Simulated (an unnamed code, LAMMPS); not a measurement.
# Molecular dynamics of glassy CaAl2SiO6 (130 atoms)

Wanted: a short trajectory of glassy CaAl2SiO6 (130 atoms) with its pair distributions.

Method: Kohn-Sham DFT, PBE, PAW (set soft_2), plane waves, in the unnamed code.

**Experiments to compare with.** A Ca0.33Al0.67Si0.33O2 glass plate was measured by high-energy x-ray diffraction at 20 K and the Si-O distance was fitted in the PDF (“Polyhedral units and network connectivity in calcium aluminosilicate glasses from high-energy x-ray diffraction”, 2000, arxiv:cond-mat/0007490): nearest Si–O distance 1.6 Å; nearest Al–O distance 1.75 Å; number of O about Al 3.95; nearest Ca–O distance 2.34 Å; number of O about Ca 5.3.

This is a report of a sequence of runs, with most program output left out.

## 1. The starting structure

The cell holds 130 atoms: 26 Al, 13 Ca, 78 O and 13 Si. Cell: a = 11.756 Å, b = 11.756 Å, c = 11.756 Å, α = 90.0°, β = 90.0°, γ = 90.0°. 130 atoms (26 Al, 13 Ca, 78 O, 13 Si) placed at random at 2.9 g/cm³, melted at 4500 K for 20 ps at fixed volume with the Morse and Coulomb pair potential with partial charges (Pedone, Malavasi, Menziani, Cormack and Segre, J. Phys. Chem. B 110, 11780 (2006)). Quenched from 4500 K to 300 K at 10 K/ps and fixed volume, held 5 ps.

Before any run, some limits are plain. The quench rate of 10 K/ps far exceeds what a furnace or splat quench reaches, so expect more defects and frozen-in strain than in a real sample. The network of bonds at the start is that of the classical potential that made the cell. Only the Γ point is sampled, in a cell whose shortest periodic width is 12 Å.

## 2. The classical run that made the cell

A classical potential supplies the starting structure, since it reaches far longer times than DFT.

This step: classical MD, Morse and Coulomb pair potential with partial charges (Pedone, Malavasi, Menziani, Cormack and Segre, J. Phys. Chem. B 110, 11780 (2006)) (LAMMPS 22 Jul 2025 - Update 4).

The input, in.lmp:

```
# melt-quench of Al26Ca13O78Si13
units metal
atom_style charge
boundary p p p
region box block 0 11.7561 0 11.7561 0 11.7561
create_box 4 box
mass 1 26.9815   # Al
mass 2 40.0780   # Ca
mass 3 15.9990   # O
mass 4 28.0850   # Si
create_atoms 1 random 26 200328 NULL overlap 1.5 maxtry 2000
create_atoms 2 random 13 200335 NULL overlap 1.5 maxtry 2000
create_atoms 3 random 78 200342 NULL overlap 1.5 maxtry 2000
create_atoms 4 random 13 200349 NULL overlap 1.5 maxtry 2000
pair_style hybrid/overlay pedone 5.5 coul/long 8.0
pair_coeff * * coul/long
pair_coeff 1 3 pedone 0.361581 1.900442 2.164818 0.9   # Al-O
pair_coeff 2 3 pedone 0.030211 2.241334 2.923245 5   # Ca-O
pair_coeff 3 3 pedone 0.042395 1.379316 3.618701 22   # O-O
pair_coeff 3 4 pedone 0.340554 2.006700 2.100000 1   # Si-O
set type 1 charge 1.8
set type 2 charge 1.2
set type 3 charge -1.2
set type 4 charge 2.4
kspace_style pppm 1.0e-4
neigh_modify delay 0 every 1 check yes
thermo_style custom step time temp pe press density
thermo_modify norm yes
timestep 0.002
thermo 100
min_style cg
minimize 1e-4 1e-4 200 2000
reset_timestep 0
velocity all create 4500 200329 mom yes dist gaussian
# [... 11 lines left out ...]
fix md all nvt temp 4500 300 0.2
run 210000 post no
unfix md
thermo 1250
fix md all nvt temp 300 300 0.2
run 2500 post no
unfix md
write_dump all custom glass.dump id type xs ys zs modify sort id
```

Started as:

```sh
$ lmp -in in.lmp -log none -nocite
```

## 3. Single point at the start

The forces at the start show how far the geometry lies from a minimum of this functional.

The input, input.yaml:

```yaml
crystal:
  lattice:
    - [11.7561, 0.0, 0.0]
    - [0.0, 11.7561, 0.0]
    - [0.0, 0.0, 11.7561]
  atoms:
    - { symbol: Al, position: [0.23093, 0.36923, 0.4575] }
    - { symbol: Al, position: [0.30399, 0.26528, 0.02212] }
    - { symbol: Al, position: [0.30872, 0.9834, 0.04934] }
    - { symbol: Al, position: [0.10475, 0.60583, 0.49508] }
    - { symbol: Al, position: [0.22768, 0.08362, 0.43381] }
    - { symbol: Al, position: [0.27843, 0.18349, 0.2481] }
    - { symbol: Al, position: [0.55475, 0.28589, 0.94307] }
    - { symbol: Al, position: [0.08782, 0.02825, 0.66899] }
    - { symbol: Al, position: [0.86694, 0.13193, 0.67791] }
    - { symbol: Al, position: [0.73262, 0.61437, 0.15614] }
    - { symbol: Al, position: [0.1283, 0.79244, 0.69987] }
    - { symbol: Al, position: [0.69072, 0.40768, 0.32577] }
    - { symbol: Al, position: [0.97482, 0.45846, 0.13877] }
    - { symbol: Al, position: [0.96399, 0.40483, 0.40423] }
    - { symbol: Al, position: [0.08993, 0.9282, 0.9123] }
    - { symbol: Al, position: [0.49919, 0.37943, 0.52224] }
    - { symbol: Al, position: [0.46993, 0.14971, 0.4312] }
    - { symbol: Al, position: [0.46573, 0.70895, 0.58644] }
    - { symbol: Al, position: [0.5169, 0.48401, 0.76822] }
    - { symbol: Al, position: [0.34836, 0.95369, 0.58116] }
    - { symbol: Al, position: [0.51915, 0.22917, 0.18556] }
    - { symbol: Al, position: [0.84019, 0.05053, 0.91926] }
    - { symbol: Al, position: [0.73343, 0.08596, 0.1507] }
    - { symbol: Al, position: [0.07993, 0.29675, 0.64949] }
    - { symbol: Al, position: [0.30652, 0.51968, 0.65077] }
    - { symbol: Al, position: [0.10284, 0.0083, 0.18326] }
    - { symbol: Ca, position: [0.93698, 0.58061, 0.76081] }
    - { symbol: Ca, position: [0.58874, 0.06424, 0.67219] }
    - { symbol: Ca, position: [0.99172, 0.96423, 0.41806] }
    - { symbol: Ca, position: [0.02786, 0.68497, 0.2477] }
    - { symbol: Ca, position: [0.57306, 0.99807, 0.96354] }
    - { symbol: Ca, position: [0.82767, 0.85474, 0.6397] }
    [... 92 atom lines left out ...]
    - { symbol: Si, position: [0.63791, 0.9454, 0.3538] }
    - { symbol: Si, position: [0.76221, 0.38187, 0.6995] }
    - { symbol: Si, position: [0.21984, 0.44427, 0.20798] }
    - { symbol: Si, position: [0.96119, 0.20399, 0.23365] }
    - { symbol: Si, position: [0.45927, 0.81602, 0.19394] }
    - { symbol: Si, position: [0.29332, 0.75456, 0.39328] }
kpoints:
  mp_grid: { grid: [1, 1, 1] }
hamiltonian:
  xc: pbe
scf:
  occupations: { method: fixed }
output:
  forces: true
```

Started as:

```sh
$ dft run input.yaml --threads 4 --pin off --max-ram 8192MiB --backend cpu --events-out ev --progress --plain --runs-dir out
```

Wall time 35 s (4 threads of Arm Neoverse N1, shared host); peak memory 2.1 GiB; 2.3 min of CPU time.

The run gave:

```
free energy            : -90289.0417 eV
free energy per atom   : -694.5311 eV/atom
SCF cycles             : 9
r.m.s. force component : 1.27 eV/Å
longest force          : 4.208 eV/Å
Fermi energy           : 5.21 eV
```

The r.m.s. force component of 1.3 eV/Å sets the starting point.

Length of the force by element:

| element | coordination | atoms | mean length of the force (eV/Å) | spread | least | most |
| --- | --- | --- | --- | --- | --- | --- |
| Al | all | 26 | 2.15 | 0.802 | 0.713 | 3.83 |
| Ca | all | 13 | 0.862 | 0.461 | 0.302 | 1.85 |
| O | all | 78 | 1.97 | 0.935 | 0.309 | 4.21 |
| Si | all | 13 | 2.75 | 0.949 | 0.685 | 4.03 |

## 4. Dynamics at 600 K

A Nosé–Hoover thermostat steers the temperature while disturbing the dynamics little. The time step is 1.0 fs.

input.yaml: that of step 3 with these lines changed.

```diff
@@ -15 +15,8 @@
   forces: true
+md:
+  timestep: 1.0
+  n_steps: 170
+  ensemble: nvt_nose_hoover
+  temperature: 600
+  initial_velocities: maxwell_boltzmann
+  seed: 5187
```

Run time: 63 min. Hardware: 4 threads; peak memory 2.3 GiB; 4.1 h of CPU time.

The program notes that it switched symmetry off.

The trajectory, sampled:

```csv
time (fs),T (K),potential (meV/atom),conserved (meV/atom)
0.0,600,0.0,0.00
11.0,711,-14.4,-0.09
23.0,603,-0.8,-0.04
34.0,561,4.3,-0.01
45.0,656,-8.3,-0.08
57.0,575,1.6,-0.03
68.0,565,2.6,-0.05
79.0,590,-1.0,-0.04
91.0,620,-5.2,-0.05
102.0,620,-5.6,-0.04
113.0,682,-14.2,-0.07
125.0,631,-8.7,-0.06
136.0,558,-0.5,-0.04
147.0,584,-5.0,-0.06
159.0,588,-7.0,-0.06
170.0,583,-7.9,-0.06
```

Mean square displacement from the first frame to the last: Al 0.083 Å², Ca 0.095 Å², O 0.11 Å², Si 0.076 Å².

The mean square displacement by time lag:

```
time lag (fs)  Al (Å²)  Ca (Å²)   O (Å²)  Si (Å²)
          1.0   5.5e-5   3.3e-5   9.6e-5   5.7e-5
          4.0   8.7e-4   5.3e-4  0.00152   9.0e-4
          8.0  0.00334  0.00208  0.00583  0.00340
         15.0   0.0104  0.00711   0.0179   0.0100
         18.0   0.0140   0.0101   0.0239   0.0130
         22.0   0.0188   0.0147   0.0319   0.0166
         25.0   0.0223   0.0185   0.0377   0.0189
         29.0   0.0266   0.0241   0.0452   0.0214
         36.0   0.0328   0.0348   0.0576   0.0253
         39.0   0.0349   0.0397   0.0628   0.0271
         43.0   0.0374   0.0462   0.0698   0.0296
         46.0   0.0391   0.0511    0.075   0.0316
         50.0   0.0411   0.0575   0.0816   0.0342
         57.0   0.0445   0.0686   0.0919   0.0386
         60.0   0.0460   0.0731   0.0957   0.0404
         64.0   0.0482   0.0790    0.100   0.0427
         67.0   0.0499   0.0832    0.103   0.0445
         71.0   0.0524   0.0886    0.107   0.0470
         78.0   0.0569   0.0974    0.112   0.0520
         81.0   0.0589    0.101    0.113   0.0542
         85.0   0.0615    0.105    0.115   0.0571
```

Over the second half of 170 fs the temperature averages 609 K with swings of 38 K r.m.s. The conserved energy stays within 0.12 meV/atom, peak to peak. From first frame to last O has the largest mean square displacement, 0.11 Å² at the end; the farthest move is 0.79 Å. The count of bonds goes from 241 in the first frame to 238 in the last, by one set of cutoffs: 9 pairs passed out of them and 6 came within. The run spans 0.17 ps, too short for its means to be equilibrium values.

## 5. Distances and neighbours late in the run

The g(r) is a mean over the second half; what follows it is taken at the last frame.

Bonds before and after, by the cutoffs listed below:

| pair | bonds before | bonds after | mean before (Å) | mean after (Å) | spread before (Å) | spread after (Å) |
| --- | --- | --- | --- | --- | --- | --- |
| O-Al | 108 | 108 | 1.787 | 1.819 | 0.094 | 0.084 |
| O-Ca | 81 | 78 | 2.563 | 2.478 | 0.202 | 0.185 |
| O-Si | 52 | 52 | 1.617 | 1.660 | 0.064 | 0.058 |

Density 2.90 g/cm³, 12.50 Å³ an atom.

Mean of 14 frames. g(r), total and by pair (bins of 0.2 Å):

| r (Å) | total | O-O | O-Al | O-Ca | O-Si | Al-Al | Al-Ca |
| --- | --- | --- | --- | --- | --- | --- | --- |
| 1.50 | 0.29 | 0.00 | 0.00 | 0.00 | 2.46 | 0.00 | 0.00 |
| 1.70 | 2.46 | 0.00 | 5.47 | 0.00 | 9.51 | 0.00 | 0.00 |
| 1.90 | 1.15 | 0.00 | 4.72 | 0.00 | 0.16 | 0.00 | 0.00 |
| 2.10 | 0.12 | 0.00 | 0.34 | 0.33 | 0.00 | 0.00 | 0.00 |
| 2.30 | 0.43 | 0.10 | 0.08 | 3.17 | 0.00 | 0.00 | 0.00 |
| 2.50 | 0.83 | 1.15 | 0.22 | 2.94 | 0.03 | 0.15 | 0.00 |
| 2.70 | 1.20 | 2.70 | 0.11 | 1.29 | 0.09 | 0.54 | 0.00 |
| 2.90 | 1.08 | 2.17 | 0.30 | 0.49 | 0.16 | 1.64 | 0.59 |
| 3.10 | 1.21 | 1.59 | 0.52 | 0.51 | 0.37 | 3.97 | 1.89 |
| 3.30 | 1.17 | 1.11 | 0.76 | 0.66 | 0.78 | 3.29 | 2.42 |
| 3.50 | 0.98 | 0.70 | 1.07 | 0.84 | 1.10 | 1.22 | 2.14 |
| 3.70 | 0.92 | 0.56 | 1.26 | 0.74 | 1.17 | 0.12 | 1.96 |
| 3.90 | 0.96 | 0.62 | 1.19 | 0.93 | 1.50 | 0.55 | 1.46 |
| 4.10 | 1.10 | 0.60 | 1.54 | 1.25 | 1.85 | 0.45 | 0.82 |
| 4.30 | 1.10 | 0.69 | 1.75 | 1.10 | 1.48 | 0.40 | 0.79 |
| 4.50 | 1.02 | 0.88 | 1.46 | 0.98 | 1.04 | 0.58 | 0.72 |
| 4.70 | 1.01 | 1.13 | 0.97 | 1.28 | 0.78 | 0.66 | 0.69 |
| 4.90 | 1.00 | 1.27 | 0.69 | 1.29 | 0.68 | 0.87 | 0.70 |
| 5.10 | 0.97 | 1.33 | 0.51 | 1.06 | 0.76 | 1.12 | 0.54 |
| 5.30 | 0.93 | 1.19 | 0.60 | 1.03 | 0.69 | 1.56 | 0.63 |
| 5.50 | 0.94 | 1.14 | 0.73 | 0.96 | 0.71 | 1.15 | 0.83 |
| 5.70 | 0.99 | 1.08 | 0.93 | 0.84 | 0.98 | 0.99 | 0.97 |

Bonds by pair of elements; cutoffs follow the first minimum of g(r), held within bounds set by covalent radii, and pairs that aren't listed don't count as bonded:

```csv
pair A-B,cutoff (Å),bonds,mean length (Å),spread (Å),shortest (Å),B about A,A about B
O-Al,2.27,108,1.82,0.084,1.68,1.39,4.15
O-Ca,2.98,78,2.48,0.185,2.07,1,6
O-Si,2.16,52,1.66,0.058,1.56,0.667,4
```

How many atoms have how many bonded neighbours:

| element | mean | 2 | 3 | 4 | 5 | 6 | 7 | 8 |
| --- | --- | --- | --- | --- | --- | --- | --- | --- |
| Al | 4.15 | 0 | 0 | 22 | 4 | 0 | 0 | 0 |
| Ca | 6 | 0 | 0 | 0 | 4 | 6 | 2 | 1 |
| O | 3.05 | 10 | 54 | 14 | 0 | 0 | 0 | 0 |
| Si | 4 | 0 | 0 | 13 | 0 | 0 | 0 | 0 |

Bond angles (no mean is given where the spread exceeds 20°):

| angle | count | mean (°) | spread (°) |
| --- | --- | --- | --- |
| O-Ca-O | 200 | - | - |
| O-Al-O | 172 | 108 | 16.7 |
| Al-O-Ca | 86 | 107 | 16.9 |
| O-Si-O | 78 | 109 | 8 |
| Al-O-Al | 54 | 122 | 17.3 |

Oxygen atoms by the number of network formers (Si, P, Ge, B, Al, As, Ga) bound to them:

```csv
network formers bound to O,O atoms,per cent
0,0,0
1,10,12.8
2,54,69.2
3,14,17.9
```

Network units: each former by its oxygen neighbours and how many of them bridge to another former:

```csv
former,O neighbours,bridging O,atoms
Si,4,2,1
Si,4,3,5
Si,4,4,7
Al,4,3,3
Al,4,4,19
Al,5,5,4
```

Bond length by coordination (bonds to H left out):

| element | coordination | atoms | mean bond length (Å) |
| --- | --- | --- | --- |
| Al | 4 | 22 | 1.80 |
| Al | 5 | 4 | 1.88 |
| Ca | 5 | 4 | 2.45 |
| Ca | 6 | 6 | 2.48 |
| Ca | 7 | 2 | 2.50 |
| Ca | 8 | 1 | 2.53 |
| O | 2 | 10 | 1.69 |
| O | 3 | 54 | 1.97 |
| O | 4 | 14 | 2.19 |

Rings of the network by King's shortest-path rule, up to 12 atoms, one path for each pair of neighbours; H, halogens, alkali and alkaline-earth atoms are left out, and the last column divides by all other atoms, bonded or not:

| ring size (atoms) | rings | per network atom |
| --- | --- | --- |
| 4 | 3 | 0.026 |
| 6 | 9 | 0.077 |
| 8 | 23 | 0.197 |
| 10 | 26 | 0.222 |
| 12 | 27 | 0.231 |

First main peaks of g(r), for some of the pairs, lie near 2.7 Å (O-O), 1.8 Å (O-Al), 2.4 Å (O-Ca), 1.6 Å (O-Si), 3.1 Å (Al-Al) and 3.2 Å (Al-Ca). Counting bonds as in the table, 85 % of Al atoms have 4, 46 % of Ca atoms have 6, 69 % of O atoms have 3 and all Si atoms have 4 bonded neighbours. 69 % of the oxygens bridge two formers (Si and Al) and 13 % are non-bridging; 18 % join three. The commonest Al unit has 4 oxygens, 4 of them shared with other formers (19 of 26 atoms). Rings of 12 atoms are the most common (31 % of those counted); sizes run from 4 to 12, where the search stops.

(Continued in part 2 of 2.)

[Logs are printed without paths, hosts, clocks, repeated set-up lines and the standing remarks that a program may print on its own settings, such as how far it seeks lower states.]

[Hosts, paths, dates, database ids (printed as entryN), source tags and the programs' standing remarks are cut or masked in the printed files.]
